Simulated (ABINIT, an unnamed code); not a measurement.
**How the form of the self-energy moves the gap of H6PbCBr3N (Pm)**

How much does the gap of H6PbCBr3N (Pm) depend on the approximation to the self-energy?

Method: PBEsol and many-body steps on it, plane waves, in ABINIT 10.8.3.

**1. Set-up**

The structure is monoclinic, space group Pm (No. 6). The conventional cell has a = 6.039 Å, b = 6.060 Å, c = 6.128 Å, α = 90.00°, β = 90.07°, γ = 90.00°. Nearest to H lie 1 N at 1.04 Å. H has 1 C at 1.09 Å nearest. H has 1 C at 1.10 Å nearest. Nearest to Pb lie 6 Br at 2.98 to 3.11 Å. C has 3 H at 1.09 to 1.10 Å and 1 N at 1.49 Å nearest. Farther neighbours and most contacts between anions are not listed.

Coordinates:

```cif
data_structure
_symmetry_space_group_name_H-M 'P 1'
_symmetry_Int_Tables_number 1
_cell_length_a 6.0385
_cell_length_b 6.0597
_cell_length_c 6.1282
_cell_angle_alpha 90.000
_cell_angle_beta 90.072
_cell_angle_gamma 90.000
_cell_volume 224.24
loop_
_atom_site_label
_atom_site_type_symbol
_atom_site_fract_x
_atom_site_fract_y
_atom_site_fract_z
_atom_site_occupancy
H1 H 0.21826 0.86210 0.96819 1
H2 H 0.17779 0.00000 0.19864 1
H3 H 0.82510 0.85194 0.06162 1
H4 H 0.86934 0.00000 0.81171 1
H5 H 0.82510 0.14806 0.06162 1
H6 H 0.21826 0.13790 0.96819 1
Pb7 Pb 0.47527 0.50000 0.47799 1
C8 C 0.89731 0.00000 0.98852 1
Br9 Br 0.43003 0.50000 0.97275 1
Br10 Br 0.43485 0.00000 0.51271 1
Br11 Br 0.96654 0.50000 0.44074 1
N12 N 0.14061 0.00000 0.03247 1
```

The cell and positions are those that the Materials Project relaxed with its own functionals (PBE, PBE+U or r2SCAN), kept fixed. Spin-orbit coupling is left out unless a step names it.

**2. Empty states on the mesh, 2×2×2 mesh, 376 bands**

This step: ABINIT 10.8.3; DFT, PBEsol, plane waves, norm-conserving pseudopotentials.

The sums over transitions need many empty states on a uniform mesh; this step solves for them.

run.abi

```
acell 3*1.0 Angstrom
rprim 
  6.038531000000 -0.000000000000 -0.000000000000
  -0.000000000000 6.059680000000 0.000000000000
  -0.007679000000 0.000000000000 6.128174000000
ntypat 5
znucl 1 82 6 35 7
natom 12
typat 1 1 1 1 1 1 2 3 4 4 4 5
xred 
  0.218258000000 0.862101000000 0.968190000000
  0.177786000000 0.000000000000 0.198636000000
  0.825095000000 0.851944000000 0.061619000000
  0.869341000000 0.000000000000 0.811715000000
  0.825095000000 0.148056000000 0.061619000000
  0.218258000000 0.137899000000 0.968190000000
  0.475266000000 0.500000000000 0.477994000000
  0.897311000000 0.000000000000 0.988520000000
  0.430028000000 0.500000000000 0.972748000000
  0.434852000000 0.000000000000 0.512708000000
  0.966538000000 0.500000000000 0.440736000000
  0.140606000000 0.000000000000 0.032465000000
pp_dirpath "pseudos"
pseudos "H.upf, Pb.upf, C.upf, Br.upf, N.upf"
ecut 37
ngkpt 2 2 2
nshiftk 1
shiftk 0 0 0
kptopt 1
chksymbreak 0
iscf -2
irdden 1
istwfk *1
nband 376
nbdbuf 34
tolwfr 1e-09
nstep 60
prtvol 0
indata_prefix "in"
outdata_prefix "out"
tmpdata_prefix "tmp"
```

Command:

```
> OMP_NUM_THREADS=1 mpirun -n 4 abinit run.abi > log
```

Numbers of over 12 decimals in the logs are rounded to 6 here.

What it wrote:

```text
.Version 10.8.3 of ABINIT. v10.8.2 released Aug 2026.

 Symmetries : space group Pm (#  6); Bravais mP (primitive monocl.)
[... echo of the input left out ...]
== DATASET  1 ==================================================================
-   mpi_nproc: 4, omp_nthreads: 1 (-1 if OMP is not activated)

--- !DatasetInfo
iteration_state: {dtset: 1, }
dimensions: {natom: 12, nkpt: 8, mband: 376, nsppol: 1, nspinor: 1, nspden: 1, mpw: 16306, }
cutoff_energies: {ecut:  37.0, pawecutdg:  -1.0, }
[...]
2.52073    2.52895    2.53677    2.53734    2.54644    2.55490    2.56369    2.56734
   2.57829    2.58106    2.58807    2.59508    2.60190    2.60796    2.61213    2.62326
 prteigrs : prtvol=0 or 1, do not print more k-points.

== END DATASET(S) ==============================================================
================================================================================

 -outvars: echo values of variables after computation  --------
            nband         376
             nkpt           8
          spgroup           6
 [... the other variables as echoed above ...]

 Calculation completed.
```

The job ended after 18 min (4 MPI ranks of Arm Neoverse V1, shared host; peak memory 1.3 GiB; 71 min of CPU time).

This step gave:

```yaml
gap: 2.005 eV
k_of_the_valence_top: 0.5, 0.5, 0.5
k_of_the_conduction_bottom: 0.5, 0.5, 0.5
least_direct_gap: 2.005 eV
k_points_computed: 8
lowest_point_of_the_top_converged_band_above_the_valence_top: 65.6782 eV
```

On this mesh the gap is 2.005 eV.

The density comes from a self-consistent run that is not shown.

**3. Screening, 2×2×2 mesh, 165 bands, screening to 98 eV**

The RPA dielectric matrix is built and inverted for each q.

This step: RPA screening on PBEsol, plane waves, norm-conserving pseudopotentials.

Edit run.abi of step 2 so:

```diff
@@ -30,10 +30,11 @@
 chksymbreak 0
-iscf -2
-irdden 1
 istwfk *1
-nband 376
-nbdbuf 34
-tolwfr 1e-09
-nstep 60
-prtvol 0
+occopt 1
+irdwfk 1
+optdriver 3
+nband 165
+ecuteps 3.6
+inclvkb 2
+awtr 1
+symchi 1
 indata_prefix "in"
```

What it wrote:

```text
.Version 10.8.3 of ABINIT. v10.8.2 released Aug 2026.

 Symmetries : space group Pm (#  6); Bravais mP (primitive monocl.)
[... echo of the input left out ...]
== DATASET  1 ==================================================================
-   mpi_nproc: 4, omp_nthreads: 1 (-1 if OMP is not activated)

--- !DatasetInfo
iteration_state: {dtset: 1, }
dimensions: {natom: 12, nkpt: 8, mband: 165, nsppol: 1, nspinor: 1, nspden: 1, mpw: 16306, }
cutoff_energies: {ecut:  37.0, pawecutdg:  -1.0, }
electrons: {nelect:   8.80000000E+01, charge:   0.00000000E+00, occopt:   1.00000000E+00, tsmear:   1.00000000E-02, }

 SCREENING: Calculation of the susceptibility and dielectric matrices

 Based on a program developped by R.W. Godby, V. Olevano, G. Onida, and L. Reining.
 Incorporated in ABINIT by V. Olevano, G.-M. Rignanese, and M. Torrent.
.Using double precision arithmetic ; gwpc =  8

[... cell and pseudopotentials left out ...]
--------------------------------------------------------------------------------

 ==== K-mesh for the wavefunctions ====
 Number of points in the irreducible wedge :     8
[... list of points left out ...]
 Together with  2 symmetry operations and time-reversal symmetry
 yields     8 points in the full Brillouin Zone.

 ==== Q-mesh for the screening function ====
 Number of points in the irreducible wedge :     8
[... list of points left out ...]
 Together with  2 symmetry operations and time-reversal symmetry
 yields     8 points in the full Brillouin Zone.

 setmesh: FFT mesh size selected  =    45x   45x   45
          total number of points  =        91125

 vcoul_init : cutoff-mode = AUXILIARY_FUNCTION
 q-points for optical limit:   1
     1)      0.000010    0.000020    0.000030

- screening: taking advantage of time-reversal symmetry
- Maximum band index for partially occupied states nbvw = 44
- Remaining bands to be divided among processors   nbcw = 121
- Number of bands treated by each node ~30

 Number of electrons calculated from density =   88.0000; Expected =   88.0000
 average of density, n =  0.058153
 r_s =    1.6012
 omega_plasma =   23.2618 [eV]

 calculating chi0 at frequencies [eV] :
  1    0.000000E+00    0.000000E+00
  2    0.000000E+00    2.326176E+01

--------------------------------------------------------------------------------
  q-point number  1        q = ( 0.000000, 0.000000, 0.000000) [r.l.u.]
--------------------------------------------------------------------------------
[... chi0 elements left out ...]
 For q-point:  0.000010 0.000020 0.000030
  dielectric constant =   6.4303
  dielectric constant without local fields =   7.3440

  Average fulfillment of the sum rule on Im[epsilon] for q-point    1 :     43.96  [%]
[... wings left out ...]
  q-point number  2        q = ( 0.500000, 0.000000, 0.000000) [r.l.u.]
--------------------------------------------------------------------------------
[... chi0 elements left out ...]
  Average fulfillment of the sum rule on Im[epsilon] for q-point    2 :     48.92  [%]

 [... 6 further q-points ...]
```

The job ended after 5.1 min (4 MPI ranks; peak memory 5 GiB).

Numbers from this step:

```yaml
eps_infinity_with_local_fields_on_this_mesh_along_the_program_s_q_direction: 6.430
the_same_without_local_fields: 7.344
plasma_frequency: 23.26 eV
plane_waves_in_the_screening_matrix: 469
```

Local fields lower ε∞ by 12 %. On a Γ-centred mesh this coarse the value itself is usually too large, while a short band sum pulls it down.

**4. G0W0, Godby-Needs plasmon pole**

The self-energy is evaluated for the states that the input lists, and the levels follow from it, in one-shot runs by the linearised quasiparticle equation.

This step: G0W0 on PBEsol, plane waves, norm-conserving pseudopotentials.

Edit run.abi of step 3 so:

```diff
@@ -33,8 +33,17 @@
 irdwfk 1
-optdriver 3
+optdriver 4
 nband 165
+gwcalctyp 0
+ecutsigx 37
+symsigma 1
+nkptgw 2
+kptgw 
+  0.5000000000 0.5000000000 0.5000000000
+  0.0000000000 0.0000000000 0.0000000000
+bdgw 
+  43 46
+  43 46
 ecuteps 3.6
-inclvkb 2
-awtr 1
-symchi 1
+irdscr 1
+ppmodel 1
 indata_prefix "in"
```

What it wrote:

```text
.Version 10.8.3 of ABINIT. v10.8.2 released Aug 2026.

 Symmetries : space group Pm (#  6); Bravais mP (primitive monocl.)
[... echo of the input left out ...]
== DATASET  1 ==================================================================
-   mpi_nproc: 4, omp_nthreads: 1 (-1 if OMP is not activated)

--- !DatasetInfo
iteration_state: {dtset: 1, }
dimensions: {natom: 12, nkpt: 8, mband: 165, nsppol: 1, nspinor: 1, nspden: 1, mpw: 16306, }
cutoff_energies: {ecut:  37.0, pawecutdg:  -1.0, }
electrons: {nelect:   8.80000000E+01, charge:   0.00000000E+00, occopt:   1.00000000E+00, tsmear:   1.00000000E-02, }

 SIGMA: Calculation of the GW corrections

 Based on a program developped by R.W. Godby, V. Olevano, G. Onida, and L. Reining.
 Incorporated in ABINIT by V. Olevano, G.-M. Rignanese, and M. Torrent.
.Using double precision arithmetic ; gwpc =  8

[... cell and pseudopotentials left out ...]
--------------------------------------------------------------------------------

 ==== K-mesh for the wavefunctions ====
 Number of points in the irreducible wedge :     8
[... list of points left out ...]
 Together with  2 symmetry operations and time-reversal symmetry
 yields     8 points in the full Brillouin Zone.

 ==== Q-mesh for screening function ====
 Number of points in the irreducible wedge :     8
[... list of points left out ...]
 Together with  2 symmetry operations and time-reversal symmetry
 yields     8 points in the full Brillouin Zone.

 vcoul_init : cutoff-mode = AUXILIARY_FUNCTION
 q-points for optical limit:   1
     1)      0.000010    0.000020    0.000030
 setmesh: FFT mesh size selected  =    64x   64x   64
          total number of points  =       262144

 Number of electrons calculated from density =   88.0000; Expected =   88.0000
 average of density, n =  0.058153
 r_s =    1.6012
 omega_plasma =   23.2618 [eV]

 === KS Band Gaps ===
  >>>> For spin  1
   Minimum direct gap =   2.0047 [eV], located at k-point      :   0.5000  0.5000  0.5000
   Fundamental gap    =   2.0047 [eV], Top of valence bands at :   0.5000  0.5000  0.5000
                                       Bottom of conduction at :   0.5000  0.5000  0.5000
 SIGMA fundamental parameters:
 PLASMON POLE MODEL  1
 number of plane-waves for SigmaX                16279
 number of plane-waves for SigmaC and W            469
 number of plane-waves for wavefunctions         16279
 number of bands                                   165
 number of independent spin polarizations            1
 number of spinorial components                      1
 number of k-points in IBZ                           8
 number of q-points in IBZ                           8
 number of symmetry operations                       2
 number of k-points in BZ                            8
 number of q-points in BZ                            8
 number of frequencies for dSigma/dE                 9
 frequency step for dSigma/dE [eV]                0.25
 number of omega for Sigma on real axis              0
 max omega for Sigma on real axis  [eV]           0.00
 zcut for avoiding poles [eV]                     0.10

 EPSILON^-1 parameters (SCR file):
 dimension of the eps^-1 matrix on file            469
 dimension of the eps^-1 matrix used               469
 number of plane-waves for wavefunctions         16279
 number of bands                                   165
 number of q-points in IBZ                           8
 number of frequencies                               2
 number of real frequencies                          1
 number of imag frequencies                          1

 matrix elements of self-energy operator (all in [eV])

 Perturbative Calculation

--- !SelfEnergy_ee
iteration_state: {dtset: 1, }
kpoint     : [   0.500,    0.500,    0.500, ]
spin       : 1
KS_gap     :    2.005
QP_gap     :    3.835
Delta_QP_KS:    1.830
data: !SigmaeeData |
     Band     E0 <VxcDFT>   SigX SigC(E0)      Z dSigC/dE  Sig(E)    E-E0       E
       43  -0.462 -14.394 -19.340   3.070   0.787  -0.270 -15.871  -1.477  -1.939
       44   0.350 -15.279 -18.521   2.124   0.801  -0.249 -16.174  -0.896  -0.546
       45   2.354 -10.622  -6.649  -2.832   0.818  -0.222  -9.688   0.934   3.289
       46   2.367 -10.597  -6.591  -2.840   0.819  -0.221  -9.642   0.955   3.322

--- !SelfEnergy_ee
iteration_state: {dtset: 1, }
kpoint     : [   0.000,    0.000,    0.000, ]
spin       : 1
KS_gap     :    5.072
QP_gap     :    7.159
Delta_QP_KS:    2.086
data: !SigmaeeData |
     Band     E0 <VxcDFT>   SigX SigC(E0)      Z dSigC/dE  Sig(E)    E-E0       E
       43  -0.683 -14.002 -18.932   3.075   0.785  -0.273 -15.459  -1.457  -2.140
       44  -0.665 -14.012 -18.929   3.072   0.785  -0.274 -15.460  -1.448  -2.113
       45   4.408  -7.707  -3.909  -3.038   0.840  -0.190  -7.069   0.638   5.046
       46   5.519 -11.746  -7.688  -3.039   0.803  -0.245 -10.928   0.819   6.338

== END DATASET(S) ==============================================================
================================================================================

 -outvars: echo values of variables after computation  --------
           etotal      0.0000000000E+00
            nband         165
             nkpt           8
          spgroup           6
 [... the other variables as echoed above ...]

 Calculation completed.
```

Elapsed: 38 s, on 4 MPI ranks; peak memory 3 GiB.

This step gave:

| Quantity | Value |
| --- | --- |
| G0W0 gap on the points computed | 3.835 eV |
| starting gap on the mesh | 2.005 eV |
| k of the valence top | 0.5, 0.5, 0.5 |
| k of the conduction bottom | 0.5, 0.5, 0.5 |
| Z at the valence top | 0.801 |
| Z at the conduction bottom | 0.818 |
| least direct G0W0 gap on the computed points | 3.835 eV |

The gap on the mesh goes from 2.00 eV to 3.83 eV, a correction of +1.83 eV.

(Part 1 of 2 ends here.)

[Paths, hosts, dates, memory and timing lines, banners, echoed tables and standing remarks are left out of the program output.]

[Logs are printed without paths, hosts, clocks, repeated set-up lines and the standing remarks that a program may print on its own settings, such as how far it seeks lower states.]

[Runs of the session that timed out or met a known fault of the program may be left out.]

[Hosts, paths, dates, database ids (printed as entryN), source tags and the programs' standing remarks are cut or masked in the printed files.]

[G0W0 gaps are taken among the corrected bands and points alone; a level outside them can change the order at an edge.]

[Where the unnamed code stands beside ABINIT at settings called matched, ABINIT's density can come from a denser mesh and the files from another edition; pairs whose starting gaps differed by over 0.03 eV were left out, so agreement reads better than it is.]
